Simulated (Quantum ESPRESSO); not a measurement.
Records of electronic-structure calculations.

```json
{"subject": "Y L₃-edge XANES of Sr2YTaO6 (I4/m)", "lattice_ang": [[-2.8947, 2.8947, 4.1986], [2.8947, -2.8947, 4.1986], [2.8947, 2.8947, -4.1986]], "atoms": [["Ta", 0.5, 0.5, 0.0], ["Y", 0.0, 0.0, 0.0], ["Sr", 0.25, 0.75, 0.5], ["Sr", 0.75, 0.25, 0.5], ["O", 0.6734, 0.7962, 0.4696], ["O", 0.3266, 0.2038, 0.5304], ["O", 0.7962, 0.3266, 0.1228], ["O", 0.2038, 0.6734, 0.8772], ["O", 0.2632, 0.2632, 0.0], ["O", 0.7368, 0.7368, 0.0]], "method": "X-ray absorption near-edge structure, plane-wave PAW PBEsol, one-electron final states by a Lanczos continued fraction (and 2 further levels or steps)", "program": "Quantum ESPRESSO 7.5", "settings_of_one_run": "absorber element Y, edge L3, core hole FCH, operator dipole, 4×4×4 k-mesh, broadening Lorentzian half width 0.4 eV, core width tabulated 1.5 eV, cutoff 47 Ry, hole distance 5.789 Å", "notes": "Only the L₃ part is meant: spin–orbit coupling of the core level isn’t computed and the L₂ copy isn’t added. The holes are only 5.8 Å apart, so the shape is probably not converged with cell size; no larger cell was run here. The structure is a computed Materials Project entry and may be a hypothetical form.", "results": {"absorber_and_edge": "Y L₃, atom 2 of the ground-state input (counted from 1)", "surroundings": "2 O at 2.21 Å and 4 O at 2.23 Å (octahedral, site symmetry 4/m)", "highest_intensity_below_24_ev": "2.4 eV above the zero, height 2.60"}}
```

Measured cost of this study's runs, whether or not they are used above (PBEsol, Sr2YTaO6, 10 atoms), on shared hosts:

| program | run | k-mesh | cutoff | core hole | hardware | wall time |
| --- | --- | --- | --- | --- | --- | --- |
| Quantum ESPRESSO's pw.x | SCF | 7×7×7 | 47 Ry | – | 4 MPI ranks of AMD EPYC 7R43 (Zen 3) | 2.6 min |
| Quantum ESPRESSO's xspectra.x | absorption spectrum | 5×5×5 | 47 Ry | – | 4 MPI ranks of AMD EPYC 7R43 (Zen 3) | 10 min |
| Quantum ESPRESSO's pw.x | SCF | 4×4×4 | 47 Ry | – | 4 MPI ranks of AMD EPYC 7R43 (Zen 3) | 71 s |
| Quantum ESPRESSO's ld1.x | pseudopotential | – | – | FCH | 1 thread of AMD EPYC 7R43 (Zen 3) | 1.6 s |
| Quantum ESPRESSO's pw.x | SCF | 4×4×4 | 47 Ry | FCH | 4 MPI ranks of AMD EPYC 7R43 (Zen 3) | 95 s |
| Quantum ESPRESSO's xspectra.x | absorption spectrum | 4×4×4 | 47 Ry | FCH | 4 MPI ranks of AMD EPYC 7R43 (Zen 3) | 5.5 min |
| Quantum ESPRESSO's xspectra.x | absorption spectrum (altered settings) | 3×3×3 | 47 Ry | FCH | 4 MPI ranks of AMD EPYC 7R43 (Zen 3) | 59 s |
| Quantum ESPRESSO's xspectra.x | absorption spectrum (altered settings) | 1×1×1 | 47 Ry | FCH | 4 MPI ranks of AMD EPYC 7R43 (Zen 3) | 19 s |
| Quantum ESPRESSO's pw.x | SCF | 4×4×4 | 47 Ry | XCH | 4 MPI ranks of AMD EPYC 7R43 (Zen 3) | 74 s |
| Quantum ESPRESSO's xspectra.x | absorption spectrum | 4×4×4 | 47 Ry | XCH | 4 MPI ranks of AMD EPYC 7R43 (Zen 3) | 5.2 min |

Each time is that of one step. Some steps read the files of earlier runs, which need not all be listed here.

[Logs are printed without paths, hosts, clocks, repeated set-up lines and the standing remarks that a program may print on its own settings, such as how far it seeks lower states.]

[Hosts, paths, dates, database ids (printed as entryN), source tags and the programs' standing remarks are cut or masked in the printed files.]

[Lists of maxima count a maximum above −3 eV only where it reaches 4 % of the highest in the window and stands out from its surroundings by 2 % of it (1.5 % where it reaches 55 %); shoulders and weaker maxima are passed over, and of the rest the first, up to two pre-edge ones and the few strongest are named.]
